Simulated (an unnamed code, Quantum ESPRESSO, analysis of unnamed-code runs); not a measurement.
# Vertical energy for lifting a valence electron onto Ca at an Al site in wurtzite AlN

## Problem

Calcium on an aluminium site in wurtzite AlN is an acceptor. When neutral, it can take an electron from the valence-band edge by absorbing a photon. The ions do not move during the absorption, so the photon must supply more than the thermal ionisation energy. Anyone who assigns an absorption band to this acceptor, or infers its thermal level from one, needs the difference.

A supercell calculation gives the thermodynamic level, corrected for finite size, and the relaxation energy after the capture, uncorrected. In a polar crystal the second number misses part of the ionic response to the new charge.

| quantity | symbol | value | unit | origin |
| --- | --- | --- | --- | --- |
| thermodynamic level (0/−1) above the valence-band edge, corrected | ε | 0.4910 | eV | computed [1] |
| relaxation energy of charge −1 from the structure of charge 0, direct difference of two uncorrected single-point energies | λ_cell | 0.1537 | eV | computed [1] |
| band gap | E_g | 4.034 | eV | computed [1] |
| volume of the supercell | V | 1021.9 | Å³ | from the cell |
| electronic dielectric constant (geometric mean) | ε_∞ | 4.55 | – | computed [2] |
| static dielectric constant (geometric mean) | ε_s | 8.78 | – | computed [2] |
| charge for which the structure was relaxed | q' | 0 | e | from the cell |
| charge after the transition | q | −1 | e | from the cell |

[1] Computed: unnamed-code runs, post-processed, one-dimensional configuration-coordinate analysis of PBE single points: harmonic fit through each minimum.

[2] Computed: unnamed code, plane-wave PAW DFPT, PBE; dielectric tensors, Born charges and zone-centre modes of the host.

Constants: e^2/4πε_0 = 14.4 eV Å; hc = 1239.8 eV nm.

The level, relaxation energy, gap and dielectric constants are computed with the PBE functional. Starting structures of one or more of the runs came from the Crystallography Open Database and the Materials Project.

1. Find the electrostatic energy that a charged defect lacks in a periodic cell, replacing the cell by a sphere of equal volume.
2. Derive the relaxation energy missing from the cell when the charge changes from q′ to q with the ions held.
3. Evaluate it for the capture of one electron by the neutral acceptor.
4. Find the vertical energy and the photon wavelength, and test them against a direct calculation.

## Field energy missing from the cell

Let a point charge xe sit in an isotropic medium of dielectric constant κ. Isolated, its field is proportional to 1/r². In the supercell a uniform background neutralises it; in the equal-volume sphere of radius R the field is then proportional to 1/r² − r/R³ inside and vanishes outside. The isolated field energy less that of the cell is

E_m = (x²e²/4πε₀)(1/2κ) { ∫₀ᴿ [1/r⁴ − (1/r² − r/R³)²] r² dr + ∫_R^∞ dr/r² }

The divergent terms at r = 0 cancel, leaving

∫₀ᴿ (2r/R³ − r⁴/R⁶) dr = 1/R − 1/(5R) = 4/(5R)

and 1/R from the outer integral. Hence

E_m(x, κ) = ux²/κ, with u = (9/10) e²/(4πε₀R)

Five ninths of this energy lies outside the sphere. The rest is missing inside, where the background weakens the field. Relaxation "beyond the cell" includes both parts.

## Ionic polarisation held during the transition

Ions relaxed around q′ reduce its distant field to that of q′/ε_s. Described with electronic screening alone, they act as a charge q_p:

(q′ + q_p)/ε∞ = q′/ε_s

q_p = −q′(1 − ε∞/ε_s)

The relaxed initial state needs the correction uq′²/ε_s. As the charge then changes from q′ to q, q_p stays fixed and only the electrons respond. The added correction is

c_vert = ∫ from q′ to q of [2u(x + q_p)/ε∞] dx = u[(q + q_p)² − (q′ + q_p)²]/ε∞

Inserting q_p gives

c_vert = u[(q − q′)²/ε∞ + 2q′(q − q′)/ε_s]

The total correction of charge q on the old structure is uq′²/ε_s + c_vert. The relaxed final state needs uq²/ε_s. Their difference is the missing relaxation energy:

λ_far = u[(q − q′)²/ε∞ + (2qq′ − q′² − q²)/ε_s]

λ_far = u(q − q′)²(1/ε∞ − 1/ε_s)

It vanishes when ε_s = ε∞, as it must if the ions do not contribute to screening.

## One electron added to the neutral acceptor

The sphere has the radius

R = (3V/4π)^(1/3) = (3 × 1021.9 Å³/4π)^(1/3) = 6.248 Å

and therefore

u = 0.9 × 14.4 eV Å/6.248 Å = 2.074 eV

The initial charge is zero, so q_p = 0. The vertical correction is

c_vert = 2.074 eV × (−1)²/4.55 = 0.456 eV

and the missing relaxation energy is

λ_far = 2.074 eV × (1/4.55 − 1/8.78) = 0.220 eV

Its share of the whole relaxation energy is

f = 0.220/(0.220 + 0.1537) = 0.59

More than half of the relaxation energy is thus absent from the uncorrected cell.

## From the thermal level to the photon

The level ε refers to a final state whose ions have relaxed. Immediately after absorption they have not, so the relaxation energy is added. With the cell's part alone,

E_vert^cell = ε + λ_cell = 0.4910 + 0.1537 = 0.6447 eV

With both parts,

E_vert = ε + λ_cell + λ_far = 0.4910 + 0.1537 + 0.220 = 0.8647 eV

The wavelength is

λ_ph = hc/E_vert = 1239.8 eV nm/0.8647 eV = 1430 nm

This is in the near infrared, far below the computed band gap of 4.034 eV.

| step | symbol | value | unit |
| --- | --- | --- | --- |
| radius of the sphere of equal volume | R | 6.248 | Å |
| unscreened image energy of a unit charge | u | 2.074 | eV |
| polarisation charge | q_p | 0 | e |
| point-charge correction of the vertical energy (final less initial state) | c_vert | 0.456 | eV |
| relaxation energy beyond the cell | λ_far | 0.220 | eV |
| its share of the whole relaxation energy | f | 0.59 | – |
| vertical energy without the far term | E_vert^cell | 0.6447 | eV |
| vertical energy | E_vert | 0.8647 | eV |
| photon wavelength | λ_ph | 1430 | nm |

| quantity | by hand | reference | unit | hand value less reference |
| --- | --- | --- | --- | --- |
| vertical energy against the direct evaluation from the two total energies with the full correction | 0.8647 | 0.8318 (a) | eV | +0.033 |
| the same without the far term | 0.6447 | 0.8318 (a) | eV | −0.187 |

(a) Full calculation: unnamed-code runs, post-processed, plane-wave PAW DFT, PBE; total energies of two charge states on one structure, with the finite-size correction for a vertical change of charge and alignment at far atoms.

## What the comparison tests

The reference is also a PBE calculation: it takes the total energies of both charge states on the neutral structure and applies a full finite-size correction. Without λ_far the estimate is 0.187 eV too low; with it, 0.033 eV too high. In the sum ε + λ_cell the energy of the relaxed negative state cancels, leaving essentially the energy difference used by the reference. The finite-size correction of the reference also rests on the same electrostatic picture, to which it adds potential alignments. The agreement is therefore partly built in: it shows that the far term is needed for consistency between the two routes, but independently tests neither the defect energies nor the electrostatic model.

The spread of the hole that the electron fills is a plausible cause of the remaining excess. If Q(r) is the fraction of its charge within r, the cross term in the first integral becomes 2rQ(r)/R³. For a charge contained in the sphere,

∫₀ᴿ 2rQ(r) dr = R² − ⟨r²⟩

so the factor 9/10 falls to 9/10 − ⟨r²⟩/(2R²). A root-mean-square radius of half R, about 3 Å, would lower λ_far by roughly 0.03 eV. The potential alignments in the reference can register such a spread; the point-charge terms cannot. This argument gives the right sign and size, but does not establish the cause. The thermodynamic level may also come from a denser k-point mesh, which could shift the result either way.

For the real crystal, the functional is the larger concern. PBE understates the gap and spreads defect states too widely. A hole localised on nitrogen near the calcium would probably give a deeper level and a stronger relaxation, so the measured absorption may well lie at higher energy.

## Rule of thumb

For a compact defect state in a polar crystal, add

(9/10)(e²/4πε₀R)(q − q′)²(1/ε∞ − 1/ε_s)

to a relaxation energy taken from uncorrected supercell energies. The term falls only as 1/R, so halving it takes eight times as many atoms. The rule assumes nearly isotropic screening, a compact cell and a charge well contained within it; for a shallow, extended state it adds too much.

Measured cost of this study's runs, whether or not they are used above, on shared hosts:

| program | run | level | formula | atoms | charge | k-mesh | cutoff | hardware | runs | wall time |
| --- | --- | --- | --- | --- | --- | --- | --- | --- | --- | --- |
| unnamed code | cell relaxation | PBE | AlN | 4 | 0 | 10×10×6 | 420 eV | 4 threads of Arm Neoverse N1 | 1 | 7.8 s |
| unnamed code | DFPT phonons | PBE | AlN | 4 | 0 | 9×9×5 | 420 eV | 4 threads of Arm Neoverse N1 | 1 | 37 s |
| unnamed code | relaxation of atoms and bands | PBE | AlN | 16 | 0 | 2×2×2 | 420 eV | 4 threads of Arm Neoverse N1 | 1 | 37 s |
| unnamed code | cell relaxation | HSE06 | AlN | 4 | 0 | 8×8×4 | 420 eV | 10 threads of AMD EPYC 7R13 (Zen 3) | 1 | 42 s |
| unnamed code | DFPT phonons | PBEsol | AlN | 4 | 0 | 9×9×5 | 420 eV | 10 threads of AMD EPYC 7R13 (Zen 3) | 1 | 8.4 s |
| unnamed code | relaxation of atoms | PBEsol | AlN | 128 | 0 | 1×1×1 | 420 eV | 1 × NVIDIA H100 80GB HBM3 with 10 threads of AMD EPYC 7R13 (Zen 3) | 2 | 2.4 to 5.3 s each |
| unnamed code | relaxation of atoms | PBEsol | AlN | 16 | 0 | 2×2×2 | 420 eV | 10 threads of AMD EPYC 7R13 (Zen 3) | 1 | 1.1 s |
| unnamed code | relaxation of atoms | HSE06-type hybrid | AlN | 16 | 0 | 2×2×2 | 420 eV | 1 × NVIDIA H100 80GB HBM3 with 10 threads of AMD EPYC 7R13 (Zen 3) | 1 | 3 s |
| unnamed code | cell relaxation | r2SCAN | AlN | 2 | 0 | 11×11×11 | 500 eV | 4 threads of Arm Neoverse V1 | 1 | 2.7 s |
| unnamed code | DFPT phonons | PBEsol | AlN | 2 | 0 | 9×9×9 | 420 eV | 4 threads of Arm Neoverse V1 | 1 | 6.8 s |
| unnamed code | relaxation of atoms and bands | r2SCAN | AlN | 2 | 0 | 3×3×3 | 500 eV | 4 threads of Arm Neoverse V1 | 1 | 2.2 s |
| unnamed code | cell relaxation | PBE | AlN | 4 | 0 | 10×10×6 | 420 eV | 4 threads of Intel Xeon Platinum 8488C (Sapphire Rapids) | 1 | 2.6 s |
| unnamed code | DFPT phonons | PBE | AlN | 4 | 0 | 9×9×5 | 420 eV | 4 threads of Intel Xeon Platinum 8488C (Sapphire Rapids) | 1 | 15 s |
| unnamed code | relaxation of atoms | PBE, spin-polarised | CaAl47N48 | 96 | 0 | 1×1×1 | 420 eV | 4 threads of Arm Neoverse V1 | 2 | 2.9 to 3.9 min each |
| unnamed code | relaxation of atoms | PBE | CaAl47N48 | 96 | -1 | 1×1×1 | 420 eV | 4 threads of Arm Neoverse V1 | 1 | 41 s |

Each time is that of one step. Some steps read the files of earlier runs, which need not all be listed here.

[This study's Quantum ESPRESSO runs used version 7.5.]
